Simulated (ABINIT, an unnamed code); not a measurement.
# LiHF2 (C2/m): G0W0 with ABINIT, start to end, part 2 of 3

How does a plane-wave GW calculation on LiHF2 (C2/m) run from the first input to the gap?

ABINIT 10.8.3.22 (patched build); PBEsol and many-body steps on it, plane waves. Known limits of the many-body steps: not at the basis limit; coarse k mesh.

So far. Step 2 (Ground state): The gap is indirect, with the least direct gap 0.13 eV higher.

## (3) Bands along the symmetry lines

Level of this step: DFT, PBEsol, plane waves, norm-conserving pseudopotentials (ABINIT).

Levels along a band path, at the cheap level, show where the edges lie and whether the meshes to come will hold them.

Contents of run.abi:

```
acell 3*1.0 Angstrom
rprim 
  2.547496000000 -1.534899000000 0.000000000000
  2.547496000000 1.534899000000 0.000000000000
  -2.526944000000 -0.000000000000 4.201520000000
ntypat 3
znucl 3 1 9
natom 4
typat 1 2 3 3
xred 
  0.000000000000 0.000000000000 0.000000000000
  0.000000000000 0.000000000000 0.500000000000
  0.209803000000 0.209803000000 0.750702000000
  0.790197000000 0.790197000000 0.249298000000
pp_dirpath "pseudos"
pseudos "Li.upf, H.upf, F.upf"
ecut 36
iscf -2
irdden 1
kptopt 0
nkpt 76
kpt 
  0.00000000 0.00000000 0.00000000
  -0.04669799 0.04669799 0.00000000
  -0.09339598 0.09339598 0.00000000
  -0.14009397 0.14009397 0.00000000
  -0.18679196 0.18679196 0.00000000
  -0.23348995 0.23348995 0.00000000
  -0.28018794 0.28018794 0.00000000
  -0.32688593 0.32688593 0.00000000
  -0.37358392 0.37358392 -0.00000000
  -0.62641608 -0.37358392 0.00000000
  -0.61061407 -0.38938593 0.00000000
  -0.59481206 -0.40518794 0.00000000
  -0.57901005 -0.42098995 0.00000000
  -0.56320804 -0.43679196 0.00000000
  -0.54740603 -0.45259397 0.00000000
  -0.53160402 -0.46839598 0.00000000
  -0.51580201 -0.48419799 0.00000000
  -0.50000000 -0.50000000 0.00000000
  -0.43750000 -0.43750000 0.00000000
  -0.37500000 -0.37500000 0.00000000
  -0.31250000 -0.31250000 0.00000000
  -0.25000000 -0.25000000 0.00000000
  -0.18750000 -0.18750000 0.00000000
  -0.12500000 -0.12500000 0.00000000
  -0.06250000 -0.06250000 0.00000000
  0.00000000 0.00000000 0.00000000
  -0.06250000 -0.06250000 0.06250000
  -0.12500000 -0.12500000 0.12500000
  -0.18750000 -0.18750000 0.18750000
  -0.25000000 -0.25000000 0.25000000
  -0.31250000 -0.31250000 0.31250000
  -0.37500000 -0.37500000 0.37500000
  -0.43750000 -0.43750000 0.43750000
  -0.50000000 -0.50000000 0.50000000
  -0.52407588 -0.47592412 0.50000000
  -0.54815177 -0.45184823 0.50000000
  -0.57222765 -0.42777235 0.50000000
  -0.59630353 -0.40369647 0.50000000
  -0.62037942 -0.37962058 0.50000000
  -0.64445530 -0.35554470 0.50000000
  -0.66853119 -0.33146881 0.50000000
  -0.69260707 -0.30739293 0.50000000
  -0.30739293 0.30739293 0.50000000
  -0.26896881 0.26896881 0.50000000
  -0.23054470 0.23054470 0.50000000
  -0.19212058 0.19212058 0.50000000
  -0.15369647 0.15369647 0.50000000
  -0.11527235 0.11527235 0.50000000
  -0.07684823 0.07684823 0.50000000
  -0.03842412 0.03842412 0.50000000
  0.00000000 0.00000000 0.50000000
  0.00000000 0.00000000 0.43750000
  0.00000000 0.00000000 0.37500000
  0.00000000 0.00000000 0.31250000
  0.00000000 0.00000000 0.25000000
  0.00000000 0.00000000 0.18750000
  0.00000000 0.00000000 0.12500000
  0.00000000 0.00000000 0.06250000
  0.00000000 0.00000000 0.00000000
  -0.50000000 0.00000000 0.50000000
  -0.43750000 0.00000000 0.43750000
  -0.37500000 0.00000000 0.37500000
  -0.31250000 0.00000000 0.31250000
  -0.25000000 0.00000000 0.25000000
  -0.18750000 0.00000000 0.18750000
  -0.12500000 0.00000000 0.12500000
  -0.06250000 0.00000000 0.06250000
  0.00000000 0.00000000 0.00000000
  -0.06250000 0.00000000 0.00000000
  -0.12500000 0.00000000 0.00000000
  -0.18750000 0.00000000 0.00000000
  -0.25000000 0.00000000 0.00000000
  -0.31250000 0.00000000 0.00000000
  -0.37500000 0.00000000 0.00000000
  -0.43750000 0.00000000 0.00000000
  -0.50000000 0.00000000 -0.00000000
istwfk *1
nband 16
nbdbuf 2
tolwfr 1e-08
nstep 40
prtwf 0
prtvol 0
indata_prefix "in"
outdata_prefix "out"
tmpdata_prefix "tmp"
```

Launch:

```console
> abinit run.abi > log
```

Numbers of over 12 decimals in the logs are rounded to 6 here.

The program printed:

```text
.Version 10.8.3.22 of ABINIT. v10.8.2 released Aug 2026.

 Symmetries : space group C2/m (# 12); Bravais mC (1-face-center monocl.)
[... echo of the input left out ...]
== DATASET  1 ==================================================================
-   mpi_nproc: 1, omp_nthreads: -1 (-1 if OMP is not activated)

--- !DatasetInfo
iteration_state: {dtset: 1, }
dimensions: {natom: 4, nkpt: 76, mband: 16, nsppol: 1, nspinor: 1, nspden: 1, mpw: 2327, }
cutoff_energies: {ecut:  36.0, pawecutdg:  -1.0, }
electrons: {nelect:   1.80000000E+01, charge:   0.00000000E+00, occopt:   1.00000000E+00, tsmear:   1.00000000E-02, }

 Real(R)+Recip(G) space primitive vectors, cartesian coordinates (Bohr,Bohr^-1):
 R(1)=  4.8140697 -2.9005387  0.0000000  G(1)=  0.1038622 -0.1723818  0.0624664
 R(2)=  4.8140697  2.9005387  0.0000000  G(2)=  0.1038622  0.1723818  0.0624664
 R(3)= -4.7752321  0.0000000  7.9397221  G(3)=  0.0000000  0.0000000  0.1259490
 Unit cell volume ucvol=  2.2173096E+02 bohr^3
 Angles (23,13,12)=  1.16197186E+02  1.16197186E+02  6.21390048E+01 degrees

 getcut: wavevector=  0.0000  0.0000  0.0000  ngfft=  32  32  54
         ecut(hartree)=     36.000   => boxcut(ratio)=   2.10945

--- Pseudopotential description ------------------------------------------------
- Li Generated using ONCVPSP code by D. R. Hamann
-  3.00000   3.00000  180301                  znucl, zion, pspdat
12 -116133 1 -1 1944                          pspcod,pspxc,lmax,lloc,mmax
     nproj     2     2     0
  pspatm : epsatm=    2.60875052
         --- l  ekb(1:nproj) -->
             0   -4.855856   -1.482423
             1   -2.171544   -0.427615
 pspatm: atomic psp has been read  and splines computed

- H Generated using ONCVPSP code by D. R. Hamann
-  1.00000   1.00000  180301                  znucl, zion, pspdat
12 -116133 1 -1 1180                          pspcod,pspxc,lmax,lloc,mmax
     nproj     2     1     0
  pspatm : epsatm=    0.35585368
         --- l  ekb(1:nproj) -->
             0   -1.674911   -0.523609
             1   -0.494138
 pspatm: atomic psp has been read  and splines computed

- F Generated using ONCVPSP code by D. R. Hamann
-  9.00000   7.00000  180301                  znucl, zion, pspdat
12 -116133 2 -1 832                           pspcod,pspxc,lmax,lloc,mmax
     nproj     2     2     1
  pspatm : epsatm=    4.89824381
         --- l  ekb(1:nproj) -->
[...]
2   -2.394754
 pspatm: atomic psp has been read  and splines computed

--------------------------------------------------------------------------------

================================================================================
 prteigrs : about to open file out_EIG
 Non-SCF case, kpt    1 (  0.00000  0.00000  0.00000), residuals and eigenvalues=
  1.38E-09  8.53E-10  1.34E-09  4.16E-09  5.17E-09  2.14E-09  3.42E-09  3.66E-09
[...]
Non-SCF case, kpt    3 ( -0.09340  0.09340  0.00000), residuals and eigenvalues=
[...]
5.8132E-01  5.9504E-01  6.2356E-01  6.5631E-01
[...]
Non-SCF case, kpt   75 ( -0.43750  0.00000  0.00000), residuals and eigenvalues=
[...]
Non-SCF case, kpt   76 ( -0.50000  0.00000 -0.00000), residuals and eigenvalues=
[...]
-1.5606E+00 -8.4315E-01 -8.0705E-01 -2.5898E-01 -1.8092E-01 -1.4901E-01
 -1.3687E-01 -1.2937E-01 -1.0082E-01  3.9810E-01  4.2974E-01  4.4976E-01
[...]
--- !ResultsGS
iteration_state: {dtset: 1, }
comment   : Summary of ground state results
lattice_vectors:
- [  4.8140697,  -2.9005387,   0.0000000, ]
- [  4.8140697,   2.9005387,   0.0000000, ]
- [ -4.7752321,  -0.0000000,   7.9397221, ]
lattice_lengths: [   5.62036,    5.62036,    9.26510, ]
lattice_angles: [116.197, 116.197,  62.139, ] # degrees, (23, 13, 12)
lattice_volume:   2.2173096E+02
convergence: {deltae:  0.000E+00, res2:  0.000E+00, residm:  9.988E-09, diffor:  0.000E+00, }
etotal    :  -5.70206115E+01
entropy   :   0.00000000E+00
fermie    :  -9.54477673E-02
cartesian_stress_tensor: null
pressure_GPa: null
xred      :
- [  0.0000E+00,   0.0000E+00,   0.0000E+00, Li]
- [ -1.8873E-18,  -1.8873E-18,   5.0000E-01,  H]
- [  2.0980E-01,   2.0980E-01,   7.5070E-01,  F]
- [  7.9020E-01,   7.9020E-01,   2.4930E-01,  F]
cartesian_forces: null
force_length_stats: {min: null, max: null, mean: null, }

 Integrated electronic density in atomic spheres:
 ------------------------------------------------
 Atom  Sphere_radius  Integrated_density
[...]
================================================================================

 ----iterations are completed or convergence reached----

 Mean square residual over all n,k,spin=   40.859E-10; max=  99.880E-10
 reduced coordinates (array xred) for    4 atoms
[...]
0.209803000000      0.209803000000      0.750702000000
       0.790197000000      0.790197000000      0.249298000000

 cartesian coordinates (angstrom) at end:
[...]
3     -0.828037    -0.000000     3.154089
    4      3.396085     0.000000     1.047431
 length scales=  1.889726125908  1.889726125908  1.889726125908 bohr
              =  1.000000000000  1.000000000000  1.000000000000 angstroms
 prteigrs : about to open file out_EIG
 Eigenvalues (hartree) for nkpt=  76  k points:
 kpt#   1, nband= 16, wtk=  1.00000, kpt=  0.0000  0.0000  0.0000 (reduced coord)
[...]
kpt#   2, nband= 16, wtk=  1.00000, kpt= -0.0467  0.0467  0.0000 (reduced coord)
[...]
kpt#   3, nband= 16, wtk=  1.00000, kpt= -0.0934  0.0934  0.0000 (reduced coord)
[...]
kpt#  75, nband= 16, wtk=  1.00000, kpt= -0.4375  0.0000  0.0000 (reduced coord)
[...]
kpt#  76, nband= 16, wtk=  1.00000, kpt= -0.5000  0.0000  0.0000 (reduced coord)
  -1.56058   -0.84315   -0.80705   -0.25898   -0.18092   -0.14901   -0.13687   -0.12937
  -0.10082    0.39810    0.42974    0.44976    0.53047    0.56556    0.58549    0.62687

== END DATASET(S) ==============================================================
================================================================================

 -outvars: echo values of variables after computation  --------
            nband          16
             nkpt          76
          spgroup          12
 [... the other variables as echoed above ...]

 Calculation completed.
```

This step gave:

```yaml
gap: 8.408 eV
k_of_the_valence_top: 0, 0, 0.5
k_of_the_conduction_bottom: 0, 0, 0
least_direct_gap: 8.531 eV
```

The gap is 8.408 eV, +0.003 eV from the run before at this level.

Electronic bands along the path, in eV, zero at the top of the highest filled band:

```csv
point,band 6,band 7,band 8,band 9,band 10,band 11,band 12,band 13
Γ,-0.32,-0.24,-0.21,-0.12,8.41,12.75,17.61,18.99
halfway,-1.14,-0.76,-0.46,-0.20,10.69,14.99,16.33,17.39
C,-1.59,-0.86,-0.59,-0.32,14.07,14.12,14.84,15.37
jump to C2,-1.59,-0.86,-0.59,-0.32,14.07,14.12,14.84,15.37
halfway,-1.35,-0.74,-0.62,-0.17,13.31,14.19,15.23,15.27
Y2,-1.24,-0.72,-0.63,-0.07,12.99,14.07,15.20,15.65
halfway,-1.49,-0.77,-0.19,-0.17,10.37,14.03,16.84,17.65
Γ,-0.32,-0.24,-0.21,-0.12,8.41,12.75,17.61,18.99
halfway,-0.87,-0.51,-0.44,-0.38,10.04,14.50,16.66,18.16
M2,-1.54,-0.72,-0.71,-0.66,12.15,14.70,16.29,17.42
halfway,-1.55,-1.23,-0.86,-0.43,12.88,14.85,15.92,16.79
D,-1.72,-1.62,-0.70,-0.36,14.27,14.40,14.71,16.13
jump to D2,-1.72,-1.62,-0.70,-0.36,14.27,14.40,14.71,16.13
halfway,-1.51,-0.93,-0.23,-0.14,11.27,13.29,16.80,17.31
A,-0.53,-0.42,-0.11,0.00,9.59,12.28,17.04,19.19
halfway,-0.46,-0.37,-0.15,-0.07,8.99,12.48,17.47,19.08
Γ,-0.32,-0.24,-0.21,-0.12,8.41,12.75,17.61,18.99
jump to L2,-0.98,-0.61,-0.39,-0.32,11.58,14.21,15.98,17.32
halfway,-0.67,-0.56,-0.28,-0.20,9.94,14.25,16.49,17.88
Γ,-0.32,-0.24,-0.21,-0.12,8.41,12.75,17.61,18.99
halfway,-0.92,-0.72,-0.56,-0.11,10.20,14.05,16.92,18.17
V2,-1.45,-1.12,-0.92,-0.14,13.43,14.29,14.84,17.04
```

The electronic bands as a text plot (rows in eV, shown from -8.0 to 14.4 only; labels by their first letter):

```
   13.9 |   +    ++++   ++     +      +++++        +  ++    ++
   13.0 |+++    + +++     +++++      +   + +++   ++     ++++    +
   12.1 |      +     ++           +++     +   +++              +
   11.1 |    ++        +        ++         +       ++         +
   10.2 |   +           +                   ++       ++      +
    9.3 |  +             ++   ++              +++      ++  ++
    8.3 |++                +++                   ++      ++
    7.4 |
    6.5 |
    5.5 |
    4.6 |
    3.7 |
    2.7 |
    1.8 |
    0.9 |
   -0.1 |************************    ****************************
   -1.0 |  ****************   ***************** ** ******  ******
   -1.9 |    *****    ***       ****************   ****       ***
   -2.9 |         ****
   -3.8 |
   -4.7 |     *************     ******************          *****
   -5.7 |*****             *****                  **********
   -6.6 |
   -7.5 |
         Γ      C|C Y       Γ      M  D|D     A   Γ|L     Γ     V
```

## (4) Empty states on the mesh, 4×4×2 mesh, 29 bands

The sums over transitions need many empty states on a uniform mesh; this step solves for them.

Contents of run.abi:

```
acell 3*1.0 Angstrom
rprim 
  2.547496000000 -1.534899000000 0.000000000000
  2.547496000000 1.534899000000 0.000000000000
  -2.526944000000 -0.000000000000 4.201520000000
ntypat 3
znucl 3 1 9
natom 4
typat 1 2 3 3
xred 
  0.000000000000 0.000000000000 0.000000000000
  0.000000000000 0.000000000000 0.500000000000
  0.209803000000 0.209803000000 0.750702000000
  0.790197000000 0.790197000000 0.249298000000
pp_dirpath "pseudos"
pseudos "Li.upf, H.upf, F.upf"
ecut 36
ngkpt 4 4 2
nshiftk 1
shiftk 0 0 0
kptopt 1
chksymbreak 0
iscf -2
irdden 1
istwfk *1
nband 29
nbdbuf 4
tolwfr 1e-09
nstep 60
prtvol 0
indata_prefix "in"
outdata_prefix "out"
tmpdata_prefix "tmp"
```

Launch:

```console
> abinit run.abi > log
```

The program printed:

```text
.Version 10.8.3.22 of ABINIT. v10.8.2 released Aug 2026.

 Symmetries : space group C2/m (# 12); Bravais mC (1-face-center monocl.)
[... echo of the input left out ...]
== DATASET  1 ==================================================================
-   mpi_nproc: 1, omp_nthreads: -1 (-1 if OMP is not activated)

--- !DatasetInfo
iteration_state: {dtset: 1, }
dimensions: {natom: 4, nkpt: 14, mband: 29, nsppol: 1, nspinor: 1, nspden: 1, mpw: 2327, }
cutoff_energies: {ecut:  36.0, pawecutdg:  -1.0, }
electrons: {nelect:   1.80000000E+01, charge:   0.00000000E+00, occopt:   1.00000000E+00, tsmear:   1.00000000E-02, }

 Real(R)+Recip(G) space primitive vectors, cartesian coordinates (Bohr,Bohr^-1):
 R(1)=  4.8140697 -2.9005387  0.0000000  G(1)=  0.1038622 -0.1723818  0.0624664
 R(2)=  4.8140697  2.9005387  0.0000000  G(2)=  0.1038622  0.1723818  0.0624664
 R(3)= -4.7752321  0.0000000  7.9397221  G(3)=  0.0000000  0.0000000  0.1259490
 Unit cell volume ucvol=  2.2173096E+02 bohr^3
 Angles (23,13,12)=  1.16197186E+02  1.16197186E+02  6.21390048E+01 degrees

 getcut: wavevector=  0.0000  0.0000  0.0000  ngfft=  32  32  54
         ecut(hartree)=     36.000   => boxcut(ratio)=   2.10945

--- Pseudopotential description ------------------------------------------------
- Li Generated using ONCVPSP code by D. R. Hamann
-  3.00000   3.00000  180301                  znucl, zion, pspdat
12 -116133 1 -1 1944                          pspcod,pspxc,lmax,lloc,mmax
     nproj     2     2     0
  pspatm : epsatm=    2.60875052
         --- l  ekb(1:nproj) -->
             0   -4.855856   -1.482423
             1   -2.171544   -0.427615
 pspatm: atomic psp has been read  and splines computed

- H Generated using ONCVPSP code by D. R. Hamann
-  1.00000   1.00000  180301                  znucl, zion, pspdat
12 -116133 1 -1 1180                          pspcod,pspxc,lmax,lloc,mmax
     nproj     2     1     0
  pspatm : epsatm=    0.35585368
         --- l  ekb(1:nproj) -->
             0   -1.674911   -0.523609
             1   -0.494138
 pspatm: atomic psp has been read  and splines computed

- F Generated using ONCVPSP code by D. R. Hamann
-  9.00000   7.00000  180301                  znucl, zion, pspdat
12 -116133 2 -1 832                           pspcod,pspxc,lmax,lloc,mmax
     nproj     2     2     1
  pspatm : epsatm=    4.89824381
         --- l  ekb(1:nproj) -->
[...]
2   -2.394754
 pspatm: atomic psp has been read  and splines computed

--------------------------------------------------------------------------------

================================================================================
 prteigrs : about to open file out_EIG
 Non-SCF case, kpt    1 (  0.00000  0.00000  0.00000), residuals and eigenvalues=
  7.45E-11  6.15E-10  4.73E-10  6.27E-11  3.62E-10  7.56E-10  5.72E-11  4.85E-11
  3.87E-10  7.38E-11  6.24E-11  4.74E-11  6.15E-10  9.13E-10  6.07E-11  3.90E-11
  3.96E-11  1.12E-10  7.16E-10  6.59E-10  4.11E-10  2.21E-10  3.14E-10  1.54E-10
  6.65E-10  6.81E-10  1.51E-09  1.74E-08  5.39E-05
 -1.5615E+00 -8.5973E-01 -8.0305E-01 -2.9430E-01 -1.0859E-01 -1.0728E-01
 -1.0442E-01 -1.0324E-01 -1.0010E-01  2.1342E-01  3.7287E-01  5.5164E-01
  6.0248E-01  6.0363E-01  6.3679E-01  7.4706E-01  8.3642E-01  8.5245E-01
  9.2495E-01  9.4834E-01  9.4847E-01  9.9702E-01  1.0483E+00  1.0962E+00
  1.1653E+00  1.1941E+00  1.2479E+00  1.2785E+00  1.4265E+00
 prteigrs : prtvol=0 or 1, do not print more k-points.

--- !ResultsGS
iteration_state: {dtset: 1, }
comment   : Summary of ground state results
lattice_vectors:
- [  4.8140697,  -2.9005387,   0.0000000, ]
- [  4.8140697,   2.9005387,   0.0000000, ]
- [ -4.7752321,  -0.0000000,   7.9397221, ]
lattice_lengths: [   5.62036,    5.62036,    9.26510, ]
lattice_angles: [116.197, 116.197,  62.139, ] # degrees, (23, 13, 12)
lattice_volume:   2.2173096E+02
convergence: {deltae:  0.000E+00, res2:  0.000E+00, residm:  9.978E-10, diffor:  0.000E+00, }
etotal    :  -5.70206115E+01
entropy   :   0.00000000E+00
fermie    :  -9.54477673E-02
cartesian_stress_tensor: null
pressure_GPa: null
xred      :
- [  0.0000E+00,   0.0000E+00,   0.0000E+00, Li]
- [ -1.8873E-18,  -1.8873E-18,   5.0000E-01,  H]
- [  2.0980E-01,   2.0980E-01,   7.5070E-01,  F]
- [  7.9020E-01,   7.9020E-01,   2.4930E-01,  F]
cartesian_forces: null
force_length_stats: {min: null, max: null, mean: null, }

 Integrated electronic density in atomic spheres:
 ------------------------------------------------
 Atom  Sphere_radius  Integrated_density
[...]
================================================================================

 ----iterations are completed or convergence reached----

 Mean square residual over all n,k,spin=   36.341E-11; max=  99.775E-11
 reduced coordinates (array xred) for    4 atoms
[...]
0.209803000000      0.209803000000      0.750702000000
       0.790197000000      0.790197000000      0.249298000000

 cartesian coordinates (angstrom) at end:
    1      0.000000     0.000000     0.000000
    2     -1.263472    -0.000000     2.100760
    3     -0.828037    -0.000000     3.154089
    4      3.396085     0.000000     1.047431
 length scales=  1.889726125908  1.889726125908  1.889726125908 bohr
              =  1.000000000000  1.000000000000  1.000000000000 angstroms
 prteigrs : about to open file out_EIG
 Eigenvalues (hartree) for nkpt=  14  k points:
 kpt#   1, nband= 29, wtk=  0.03125, kpt=  0.0000  0.0000  0.0000 (reduced coord)
  -1.56146   -0.85973   -0.80305   -0.29430   -0.10859   -0.10728   -0.10442   -0.10324
  -0.10010    0.21342    0.37287    0.55164    0.60248    0.60363    0.63679    0.74706
   0.83642    0.85245    0.92495    0.94834    0.94847    0.99702    1.04828    1.09624
   1.16534    1.19406    1.24794    1.27851    1.42649
 prteigrs : prtvol=0 or 1, do not print more k-points.

== END DATASET(S) ==============================================================
================================================================================

 -outvars: echo values of variables after computation  --------
            nband          29
             nkpt          14
          spgroup          12
 [... the other variables as echoed above ...]

 Calculation completed.
```

This step gave:

* gap: 8.408 eV
* k of the valence top: 0, 0, 0.5
* k of the conduction bottom: 0, 0, 0
* least direct gap: 8.531 eV
* k points computed: 14
* lowest point of the top converged band, above the valence top: 34.24 eV

On this mesh the gap is 8.408 eV.

[end of part 2 of 3]

[Paths, hosts, dates, memory and timing lines, banners, echoed tables and standing remarks are left out of the program output.]

[Logs are printed without paths, hosts, clocks, repeated set-up lines and the standing remarks that a program may print on its own settings, such as how far it seeks lower states.]

[Runs of the session that timed out or met a known fault of the program may be left out.]

[Hosts, paths, dates, database ids (printed as entryN), source tags and the programs' standing remarks are cut or masked in the printed files.]

[G0W0 gaps are taken among the corrected bands and points alone; a level outside them can change the order at an edge.]

[Where the unnamed code stands beside ABINIT at settings called matched, ABINIT's density can come from a denser mesh and the files from another edition; pairs whose starting gaps differed by over 0.03 eV were left out, so agreement reads better than it is.]
